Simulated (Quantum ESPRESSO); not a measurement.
Consider AgClO4 (I-42m).

```xyz
6
Lattice="-2.4880 2.4880 3.3730 2.4880 -2.4880 3.3730 2.4880 2.4880 -3.3730" Properties=species:S:1:pos:R:3 pbc="T T T"
Ag    0.0000    0.0000    3.3730
Cl    0.0000    0.0000    0.0000
O     1.6655   -1.6655    2.5237
O     1.6655    1.6655    4.2223
O    -1.6655    1.6655    2.5237
O     0.8225    0.8225    0.8493
```

Absorber: atom 2, with 4 O at 1.44 Å (tetrahedral, site symmetry -42m). Method: Quantum ESPRESSO XSpectra, PBEsol, full core hole (charged cell), 12-atom cell with 5.0 Å between holes, 5×5×4 k points, dipole transitions, Lorentzian half width 0.32 eV up to 4 eV, rising linearly to 2.5 eV at 25 eV (counted from xe0, 0.8 eV below the zero used here).

**Question.** Predict the near-edge structure at the Cl K edge.

Main maxima up to 24 eV above the zero (height): 1.6 eV (10.32) and 12.5 eV (0.77). A K edge sees empty p states on the absorber. The total-energy difference plus the lowest empty eigenvalue puts the zero at 2841.61 eV. One term is added: -17.92 eV, since the hole is spin-paired here and a spin-polarised one costs that much less in the free atom (computed apart). The photon energy is then 2823.69 eV. The functional and the charged cell's background leave an error in such absolute values: in the free atom PBEsol prices this hole 4.7 eV below PBE (computed apart), and PBE is itself good to a few eV.

The Cl K spectrum (energy from the lowest empty level; intensity scaled to a mean of 1 over the first 20 eV; the points at xe0, where the cut of filled states can leave a spike, are interpolated; polarised curves are means over the symmetry-equivalent atoms):

| E (eV) | isotropic | ε ⊥ c | ε ∥ c |
| --- | --- | --- | --- |
| -2.0 | 0.12 | 0.11 | 0.12 |
| -1.5 | 0.16 | 0.15 | 0.17 |
| -1.0 | 0.23 | 0.22 | 0.26 |
| -0.5 | 0.37 | 0.33 | 0.43 |
| 0.0 | 0.71 | 0.58 | 0.96 |
| 0.5 | 1.80 | 1.26 | 2.88 |
| 1.0 | 4.25 | 4.01 | 4.72 |
| 1.5 | 10.31 | 11.99 | 6.93 |
| 2.0 | 3.52 | 3.93 | 2.71 |
| 2.5 | 1.38 | 1.26 | 1.62 |
| 3.0 | 0.88 | 0.60 | 1.45 |
| 3.5 | 0.67 | 0.38 | 1.26 |
| 4.0 | 0.41 | 0.29 | 0.64 |
| 4.5 | 0.31 | 0.25 | 0.42 |
| 5.0 | 0.28 | 0.24 | 0.36 |
| 5.5 | 0.25 | 0.22 | 0.30 |
| 6.0 | 0.22 | 0.20 | 0.25 |
| 6.5 | 0.22 | 0.21 | 0.24 |
| 7.0 | 0.24 | 0.22 | 0.26 |
| 7.5 | 0.25 | 0.24 | 0.26 |
| 8.0 | 0.26 | 0.26 | 0.26 |
| 8.5 | 0.26 | 0.26 | 0.27 |
| 9.0 | 0.27 | 0.26 | 0.30 |
| 9.5 | 0.32 | 0.31 | 0.36 |
| 10.0 | 0.40 | 0.38 | 0.46 |
| 10.5 | 0.50 | 0.46 | 0.57 |
| 11.0 | 0.60 | 0.56 | 0.69 |
| 11.5 | 0.69 | 0.65 | 0.78 |
| 12.0 | 0.75 | 0.70 | 0.85 |
| 12.5 | 0.77 | 0.72 | 0.86 |
| 13.0 | 0.75 | 0.72 | 0.81 |
| 13.5 | 0.71 | 0.69 | 0.75 |
| 14.0 | 0.68 | 0.67 | 0.71 |
| 14.5 | 0.67 | 0.65 | 0.70 |
| 15.0 | 0.67 | 0.65 | 0.70 |
| 15.5 | 0.68 | 0.66 | 0.71 |
| 16.0 | 0.69 | 0.68 | 0.72 |
| 16.5 | 0.71 | 0.70 | 0.72 |
| 17.0 | 0.72 | 0.72 | 0.72 |
| 17.5 | 0.72 | 0.73 | 0.70 |
| 18.0 | 0.73 | 0.74 | 0.69 |
| 18.5 | 0.72 | 0.74 | 0.67 |
| 19.0 | 0.70 | 0.73 | 0.65 |
| 19.5 | 0.68 | 0.70 | 0.65 |
| 20.0 | 0.65 | 0.66 | 0.64 |
| 20.5 | 0.62 | 0.61 | 0.63 |
| 21.0 | 0.58 | 0.57 | 0.61 |
| 21.5 | 0.54 | 0.53 | 0.57 |
| 22.0 | 0.50 | 0.49 | 0.53 |
| 22.5 | 0.47 | 0.46 | 0.48 |
| 23.0 | 0.43 | 0.43 | 0.44 |
| 23.5 | 0.40 | 0.40 | 0.40 |
| 24.0 | 0.38 | 0.38 | 0.38 |
| 24.5 | 0.36 | 0.36 | 0.35 |
| 25.0 | 0.34 | 0.34 | 0.34 |
| 25.5 | 0.33 | 0.33 | 0.32 |
| 26.0 | 0.32 | 0.33 | 0.31 |
| 26.5 | 0.32 | 0.32 | 0.31 |
| 27.0 | 0.31 | 0.32 | 0.30 |
| 27.5 | 0.31 | 0.32 | 0.30 |
| 28.0 | 0.31 | 0.32 | 0.29 |
| 28.5 | 0.31 | 0.32 | 0.29 |
| 29.0 | 0.31 | 0.32 | 0.29 |
| 29.5 | 0.31 | 0.33 | 0.28 |
| 30.0 | 0.31 | 0.33 | 0.28 |
| 30.5 | 0.32 | 0.33 | 0.28 |
| 31.0 | 0.32 | 0.33 | 0.28 |
| 31.5 | 0.32 | 0.34 | 0.29 |
| 32.0 | 0.32 | 0.34 | 0.29 |

The holes are only 5.0 Å apart, so the shape is probably not converged with cell size; no larger cell was run here. The structure is a published determination, not relaxed.

Wall times in the study that this comes from, which may hold more runs than are used here (PBEsol, AgClO4), on shared hosts:

| program | run | atoms | k-mesh | cutoff | core hole | hardware | wall time |
| --- | --- | --- | --- | --- | --- | --- | --- |
| Quantum ESPRESSO's pw.x | SCF | 6 | 8×8×8 | 51 Ry | – | 4 MPI ranks of AMD EPYC 9R14 (Zen 4) | 31 s |
| Quantum ESPRESSO's xspectra.x | absorption spectrum | 6 | 6×6×6 | 51 Ry | – | 4 MPI ranks of AMD EPYC 9R14 (Zen 4) | 67 s |
| Quantum ESPRESSO's xspectra.x | a stored spectrum broadened anew | 6 | 6×6×6 | 51 Ry | – | 1 thread of AMD EPYC 9R14 (Zen 4) | 5.8 s |
| Quantum ESPRESSO's pw.x | SCF | 12 | 4×4×3 | 51 Ry | – | 4 MPI ranks of AMD EPYC 9R14 (Zen 4) | 33 s |
| Quantum ESPRESSO's ld1.x | pseudopotential | 12 | – | – | FCH | 1 thread of AMD EPYC 9R14 (Zen 4) | 0.92 s |
| Quantum ESPRESSO's pw.x | SCF | 12 | 4×4×3 | 51 Ry | FCH | 4 MPI ranks of AMD EPYC 9R14 (Zen 4) | 43 s |
| Quantum ESPRESSO's xspectra.x | absorption spectrum | 12 | 5×5×4 | 51 Ry | FCH | 4 MPI ranks of AMD EPYC 9R14 (Zen 4) | 83 s |
| Quantum ESPRESSO's xspectra.x | a stored spectrum broadened anew | 12 | 5×5×4 | 51 Ry | FCH | 1 thread of AMD EPYC 9R14 (Zen 4) | 3.5 s |
| Quantum ESPRESSO's xspectra.x | absorption spectrum (altered settings) | 12 | 5×5×4 | 51 Ry | FCH | 4 MPI ranks of AMD EPYC 9R14 (Zen 4) | 87 s |
| Quantum ESPRESSO's pw.x | SCF | 12 | 4×4×3 | 51 Ry | XCH | 4 MPI ranks of AMD EPYC 9R14 (Zen 4) | 32 s |
| Quantum ESPRESSO's pw.x | SCF (altered settings) | 12 | 4×4×3 | 51 Ry | FCH | 4 MPI ranks of AMD EPYC 9R14 (Zen 4) | 22 s |
| Quantum ESPRESSO's xspectra.x | absorption spectrum (altered settings) | 12 | 3×3×2 | 51 Ry | FCH | 4 MPI ranks of AMD EPYC 9R14 (Zen 4) | 24 s |

Each time is that of one step. Some steps read the files of earlier runs, which need not all be listed here.

[Banner, clock and machine lines of the logs are left out without a mark of their own.]

[Logs are printed without paths, hosts, clocks, repeated set-up lines and the standing remarks that a program may print on its own settings, such as how far it seeks lower states.]

[Hosts, paths, dates, database ids (printed as entryN), source tags and the programs' standing remarks are cut or masked in the printed files.]

[Lists of maxima count a maximum above −3 eV only where it reaches 4 % of the highest in the window and stands out from its surroundings by 2 % of it (1.5 % where it reaches 55 %); shoulders and weaker maxima are passed over, and of the rest the first, up to two pre-edge ones and the few strongest are named.]

[This study's Quantum ESPRESSO runs used version 7.5.]
